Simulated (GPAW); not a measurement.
## How the form of the self-energy moves the gap of CaC2 (I4/mmm)

How much does the gap of CaC2 (I4/mmm) depend on the approximation to the self-energy?

Calculated with GPAW 26.7.0; LDA and many-body steps on it, plane waves.

Most raw output is cut from this account.

## (1) The starting structure

It takes space group I4/mmm (No. 139, tetragonal). The conventional cell has a = 3.869 Å, b = 3.869 Å, c = 6.404 Å, α = 90.00°, β = 90.00°, γ = 90.00°. Nearest to Ca lie 10 C at 2.58 to 2.81 Å. C has 1 C at 1.25 Å and 5 Ca at 2.58 to 2.81 Å nearest. Farther neighbours are not listed.

Structure file:

```
Ca C
1.0
    -1.93430    1.93430    3.20211
     1.93430   -1.93430    3.20211
     1.93430    1.93430   -3.20211
Ca C
1 2
Direct
  0.00000 0.00000 0.00000
  0.59789 0.59789 0.00000
  0.40211 0.40211 0.00000
```

The cell and positions are those that the Materials Project relaxed with its own functionals (PBE, PBE+U or r2SCAN), kept fixed.

## (2) Empty states on the mesh, 4×4×4 mesh, 118 bands

This step: GPAW 26.7.0; DFT, LDA, plane waves, PAW.

The sums over transitions need many empty states on a uniform mesh; this step solves for them.

run.py

```python
import json
import numpy as np
from gpaw.mpi import world
from gpaw import GPAW

calc = GPAW('gs.gpw').fixed_density(kpts={'size': (4, 4, 4), 'gamma': True},
    parallel={'domain': 1, 'band': 1},
    txt='nscf.txt')
calc.diagonalize_full_hamiltonian(nbands=118)
calc.write('full.gpw', mode='all')
res = {}
kpts = calc.get_ibz_k_points()
res['kpts'] = kpts
res['eigenvalues'] = [calc.get_eigenvalues(kpt=k) for k in range(len(kpts))]
res['n_electrons'] = calc.get_number_of_electrons()

if world.rank == 0:
    with open('result.json', 'w') as f:
        json.dump(res, f, default=lambda x: x.tolist())
```

Command:

```sh
$ mpirun -n 4 gpaw python run.py
```

Elapsed: 18 s, on 4 MPI ranks of Arm Neoverse V2, shared host; peak memory 1.5 GiB.

Numbers from this step:

```yaml
gap: 1.189 eV
k_of_the_valence_top: 0.5, 0.5, 0.5
k_of_the_conduction_bottom: 0.5, 0.5, 0
least_direct_gap: 2.249 eV
k_points_computed: 13
lowest_point_of_the_top_converged_band_above_the_valence_top: 89.6380 eV
```

On this mesh the gap is 1.189 eV.

## (3) G0W0, Godby-Needs plasmon pole

G0W0 replaces the xc potential by the self-energy, built once from these orbitals. Only a window of levels is corrected, while the sums run over the empty bands that the input names.

This step: G0W0 with a vertex from the rALDA kernel on LDA, plane waves, PAW.

run.py

```python
import json
import numpy as np
from gpaw.mpi import world
from gpaw.response.g0w0 import G0W0

gw = G0W0('full.gpw',
    filename='gw',
    kpts=[0, 10, 12],
    bands=(7, 11),
    ecut=100,
    nbands=108,
    integrate_gamma='WS',
    ppa=True,
    xc='rALDA',
    fxc_mode=None,
    fxc_modes=['GWP', 'GWS', 'GWG'],
    do_GW_too=True)
gw.calculate()
res = {mode: {k: v for k, v in r.items() if k != 'sigma_eskwn'}
       for mode, r in gw.all_results.items()}

if world.rank == 0:
    with open('result.json', 'w') as f:
        json.dump(res, f, default=lambda x: x.tolist())
```

Command:

```sh
$ mpirun -n 4 gpaw python run.py
```

Wall time 2.2 min (4 MPI ranks); peak memory 2.7 GiB.

Numbers from this step:

| Property | Result |
| --- | --- |
| gap with the vertex in the polarisability | 2.854 eV |
| gap with the vertex in the self-energy | 3.261 eV |
| gap with the vertex in both | 3.096 eV |
| G0W0 gap on the points computed | 3.024 eV |
| least direct G0W0 gap on the computed points | 4.261 eV |
| Z at the valence top | 0.7780 |
| Z at the conduction bottom | 0.8229 |
| starting gap on the mesh | 1.189 eV |
| k of the valence top | 0.5, 0.5, 0.5 |
| k of the conduction bottom | 0.5, 0.5, 0 |

The gap on the mesh goes from 1.19 eV to 3.02 eV, a correction of +1.84 eV.

## (4) G0W0 with rALDA vertex

Changes to run.py since step 3:

```diff
@@ -9,4 +9,4 @@
     bands=(7, 11),
-    ecut=100,
-    nbands=108,
+    ecut=60,
+    nbands=50,
     integrate_gamma='WS',
@@ -14,5 +14,3 @@
     xc='rALDA',
-    fxc_mode=None,
-    fxc_modes=['GWP', 'GWS', 'GWG'],
-    do_GW_too=True)
+    fxc_mode='GWG')
 gw.calculate()
```

Command:

```sh
$ mpirun -n 4 gpaw python run.py
```

Wall time 34 s (4 MPI ranks); peak memory 1.8 GiB.

Numbers from this step:

```
quasiparticle gap on the points computed              : 2.949 eV
least direct quasiparticle gap on the computed points : 4.192 eV
Z at the valence top                                  : 0.7825
Z at the conduction bottom                            : 0.8333
starting gap on the mesh                              : 1.189 eV
k of the valence top                                  : 0.5, 0.5, 0.5
k of the conduction bottom                            : 0.5, 0.5, 0
```

Against G0W0 in GPAW (4×4×4 mesh, 108 bands, screening to 100 eV, Godby-Needs plasmon pole), the gap moves by −0.075 eV.

## (5) The runs together

Times are wall times on 4 MPI ranks of Arm Neoverse V2, shared host, good to a factor of about two.

| run | mesh | bands | screening cutoff (eV) | DFT gap (eV) | gap on the mesh (eV) | direct (eV) | time |
| --- | --- | --- | --- | --- | --- | --- | --- |
| G0W0, Godby-Needs plasmon pole | 4×4×4 | 108 | 100 | 1.189 | 3.024 | 4.261 | 2.2 min |
| G0W0 with rALDA vertex | 4×4×4 | 50 | 60 | 1.189 | 2.949 | 4.192 | 34 s |

## (6) Summary of results

```yaml
g0w0_godby_needs_plasmon_pole: 3.024 eV
g0w0_with_ralda_vertex: 2.949 eV
known_limits: not at the basis limit; coarse k mesh
```

G0W0 with rALDA vertex: −0.075 eV against G0W0, Godby-Needs plasmon pole, at other bands or cutoff, so not like for like. With the rALDA kernel as a vertex the gap is 2.85 eV (in the polarisability), 3.26 eV (in the self-energy) and 3.10 eV (in both), against 3.02 eV without. Bands and cutoff are finite, so the gap is not at the basis limit. The miss can reach some tenths of an eV and take either sign; the mesh is an error of its own. These stock PAW sets were not made for GW. In the G0W0 runs levels were corrected at 3 k points alone, so a gap called «on the mesh» is the least over those, and an edge elsewhere would be missed. The 4×4×4 mesh is coarse for this cell, which bears on the long-range parts of exchange and screening.

[Paths, hosts, dates, memory and timing lines, banners, echoed tables and standing remarks are left out of the program output.]

[Logs are printed without paths, hosts, clocks, repeated set-up lines and the standing remarks that a program may print on its own settings, such as how far it seeks lower states.]

[Runs of the session that timed out or met a known fault of the program may be left out.]

[Hosts, paths, dates, database ids (printed as entryN), source tags and the programs' standing remarks are cut or masked in the printed files.]
